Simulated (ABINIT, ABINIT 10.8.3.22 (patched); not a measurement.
# How slowly RPA converges: RbH (Fm-3m)

Wanted: RPA correlation energy of RbH (Fm-3m), with cost.

Main program and level: ABINIT 10.8.3.22 (patched build); LDA and many-body steps on it, plane waves.

Report form: the programs' logs are mostly left out.

The database entry behind the starting cell differs from later determinations by our own check (0.1 to 0.3 % short, probably kX units), so it need not match the best structure at ambient conditions.

## 1. Set-up

It takes space group Fm-3m (No. 225, cubic). The conventional cell has a = 6.037 Å, b = 6.037 Å, c = 6.037 Å, α = 90.00°, β = 90.00°, γ = 90.00°. Rb has 6 H at 3.02 Å nearest. H has 6 Rb at 3.02 Å nearest. Farther neighbours are not listed.

As a file:

```cif
data_structure
_symmetry_space_group_name_H-M 'Fm-3m'
_symmetry_Int_Tables_number 225
_cell_length_a 6.0370
_cell_length_b 6.0370
_cell_length_c 6.0370
_cell_angle_alpha 90.000
_cell_angle_beta 90.000
_cell_angle_gamma 90.000
_cell_volume 220.02
loop_
_atom_site_label
_atom_site_type_symbol
_atom_site_symmetry_multiplicity
_atom_site_Wyckoff_symbol
_atom_site_fract_x
_atom_site_fract_y
_atom_site_fract_z
_atom_site_occupancy
Rb1 Rb 4 a 0.00000 0.00000 0.00000 1
H1 H 4 b 0.50000 0.00000 0.00000 1
```

The cell and positions come from the Crystallography Open Database and are kept as given unless a step says otherwise.

## 2. Empty states on the mesh, 4×4×4 mesh, 256 bands

This step: ABINIT 10.8.3.22 (patched build); DFT, LDA, plane waves, norm-conserving pseudopotentials.

The sums over transitions need many empty states on a uniform mesh; this step solves for them.

Contents of run.abi:

```
acell 3*1.0 Angstrom
rprim 
  0.000000000000 3.018500000000 3.018500000000
  3.018500000000 0.000000000000 3.018500000000
  3.018500000000 3.018500000000 0.000000000000
ntypat 2
znucl 37 1
natom 2
typat 1 2
xred 
  0.000000000000 0.000000000000 0.000000000000
  0.500000000000 0.500000000000 0.500000000000
pp_dirpath "pseudos"
pseudos "Rb.upf, H.upf"
ecut 31
ngkpt 4 4 4
nshiftk 1
shiftk 0 0 0
kptopt 1
chksymbreak 0
iscf -2
irdden 1
istwfk *1
nband 256
nbdbuf 22
tolwfr 1e-09
nstep 60
prtvol 0
indata_prefix "in"
outdata_prefix "out"
tmpdata_prefix "tmp"
```

Command:

```sh
$ abinit run.abi > log
```

Wall time 11 min (1 MPI rank of Arm Neoverse N1, shared host); peak memory 0.16 GiB.

Numbers from this step:

```yaml
gap: 2.536 eV
k_of_the_valence_top: 0.5, 0, 0
k_of_the_conduction_bottom: 0.5, 0, 0
least_direct_gap: 2.536 eV
k_points_computed: 8
lowest_point_of_the_top_converged_band_above_the_valence_top: 141.3778 eV
```

On this mesh the gap is 2.536 eV.

The density comes from a self-consistent run that is not shown.

## 3. RPA energy: 4×4×4 mesh, 42 bands, screening to 54.4 eV

The RPA dielectric matrix is built and inverted for each q.

This step: RPA screening on LDA, plane waves, norm-conserving pseudopotentials.

Edit run.abi of step 2 so:

```diff
@@ -20,10 +20,15 @@
 chksymbreak 0
-iscf -2
-irdden 1
 istwfk *1
-nband 256
-nbdbuf 22
-tolwfr 1e-09
-nstep 60
-prtvol 0
+occopt 1
+irdwfk 1
+optdriver 3
+nband 42
+ecuteps 2
+inclvkb 2
+awtr 1
+symchi 1
+gwcalctyp 1
+nfreqre 0
+nfreqim 8
+gwrpacorr 1
 indata_prefix "in"
```

Command:

```sh
$ abinit run.abi > log
```

Elapsed: 21 s, on 1 MPI rank; peak memory 0.17 GiB.

Numbers from this step:

| Property | Result |
| --- | --- |
| ε∞ with local fields, on this mesh, along the program's q direction | 2.901 |
| the same without local fields | 3.318 |
| plasma frequency | 15.83 eV |
| plane waves in the screening matrix | 59 |
| RPA correlation energy | -6.236 eV |

Local fields lower ε∞ by 13 %.

## 4. RPA energy: 4×4×4 mesh, 86 bands, screening to 89.8 eV

Edit run.abi of step 3 so:

```diff
@@ -24,4 +24,4 @@
 optdriver 3
-nband 42
-ecuteps 2
+nband 86
+ecuteps 3.3
 inclvkb 2
```

Command:

```sh
$ abinit run.abi > log
```

Run time: 72 s. Hardware: 1 MPI rank; peak memory 0.31 GiB.

Numbers from this step:

* ε∞ with local fields, on this mesh, along the program's q direction: 2.903
* the same without local fields: 3.319
* plasma frequency: 15.83 eV
* plane waves in the screening matrix: 113
* RPA correlation energy: -8.507 eV

## 5. RPA energy: 4×4×4 mesh, 154 bands, screening to 136.1 eV

Edit run.abi of step 4 so:

```diff
@@ -24,4 +24,4 @@
 optdriver 3
-nband 86
-ecuteps 3.3
+nband 154
+ecuteps 5
 inclvkb 2
```

Command:

```sh
$ abinit run.abi > log
```

The job ended after 3.4 min (1 MPI rank; peak memory 0.64 GiB).

This step gave:

```
ε∞ with local fields, on this mesh, along the program's q direction : 2.902
the same without local fields                                       : 3.319
plasma frequency                                                    : 15.83 eV
plane waves in the screening matrix                                 : 181
RPA correlation energy                                              : -10.11 eV
```

## 6. RPA energy: 4×4×4 mesh, 234 bands, screening to 179.6 eV

Edit run.abi of step 5 so:

```diff
@@ -24,4 +24,4 @@
 optdriver 3
-nband 154
-ecuteps 5
+nband 234
+ecuteps 6.6
 inclvkb 2
```

Command:

```sh
$ abinit run.abi > log
```

The job ended after 11 min (1 MPI rank; peak memory 0.95 GiB).

Numbers from this step:

- ε∞ with local fields, on this mesh, along the program's q direction: 2.901
- the same without local fields: 3.320
- plasma frequency: 15.83 eV
- plane waves in the screening matrix: 307
- RPA correlation energy: -11.25 eV

## 7. RPA energy: 4×4×4 mesh, 86 bands, screening to 136.1 eV, 4 frequencies

Edit run.abi of step 6 so:

```diff
@@ -24,4 +24,4 @@
 optdriver 3
-nband 234
-ecuteps 6.6
+nband 86
+ecuteps 5
 inclvkb 2
@@ -31,3 +31,3 @@
 nfreqre 0
-nfreqim 8
+nfreqim 4
 gwrpacorr 1
```

Command:

```sh
$ abinit run.abi > log
```

It took 1.7 min on 1 MPI rank; peak memory 0.39 GiB.

Numbers from this step:

* ε∞ with local fields, on this mesh, along the program's q direction: 2.901
* the same without local fields: 3.319
* plasma frequency: 15.83 eV
* plane waves in the screening matrix: 181
* RPA correlation energy: -9.124 eV

## 8. The rungs together

Times are wall times on 1 MPI rank of Arm Neoverse N1, shared host, good to a factor of about two.

| bands | cutoff (eV) | plane waves | frequencies | E_c (eV/atom) | time |
| --- | --- | --- | --- | --- | --- |
| 42 | 54.4 | 59 | 8 | -3.118 | 21 s |
| 86 | 89.8 | 113 | 8 | -4.254 | 72 s |
| 154 | 136.1 | 181 | 8 | -5.057 | 3.4 min |
| 234 | 179.6 | 307 | 8 | -5.625 | 11 min |
| 86 | 136.1 | 181 | 4 | -4.562 | 1.7 min |

## 9. What came out

* 4×4×4 mesh, 42 bands, screening to 54.4 eV: -3.118 eV/atom
* 4×4×4 mesh, 86 bands, screening to 89.8 eV: -4.254 eV/atom
* 4×4×4 mesh, 154 bands, screening to 136.1 eV: -5.057 eV/atom
* 4×4×4 mesh, 234 bands, screening to 179.6 eV: -5.625 eV/atom
* limit by the two highest rungs: -6.72 eV/atom

**Reading.** Rows off the diagonal of bands and cutoff are checks and stay out of the ladder. The energy is still falling: −0.568 eV/atom over the last rung. A line in cutoff^(−3/2) puts the limit near -6.72 eV/atom, 20 % beyond the top rung; the pair below gives -5.98, so the estimate is rough. The value holds the valence electrons of these pseudopotentials alone, on one mesh; differences between structures converge far faster than the total.

[Paths, hosts, dates, memory and timing lines, banners, echoed tables and standing remarks are left out of the program output.]

[Logs are printed without paths, hosts, clocks, repeated set-up lines and the standing remarks that a program may print on its own settings, such as how far it seeks lower states.]

[Runs of the session that timed out or met a known fault of the program may be left out.]

[Hosts, paths, dates, database ids (printed as entryN), source tags and the programs' standing remarks are cut or masked in the printed files.]

[G0W0 gaps are taken among the corrected bands and points alone; a level outside them can change the order at an edge.]

[Where the unnamed code stands beside ABINIT at settings called matched, ABINIT's density can come from a denser mesh and the files from another edition; pairs whose starting gaps differed by over 0.03 eV were left out, so agreement reads better than it is.]
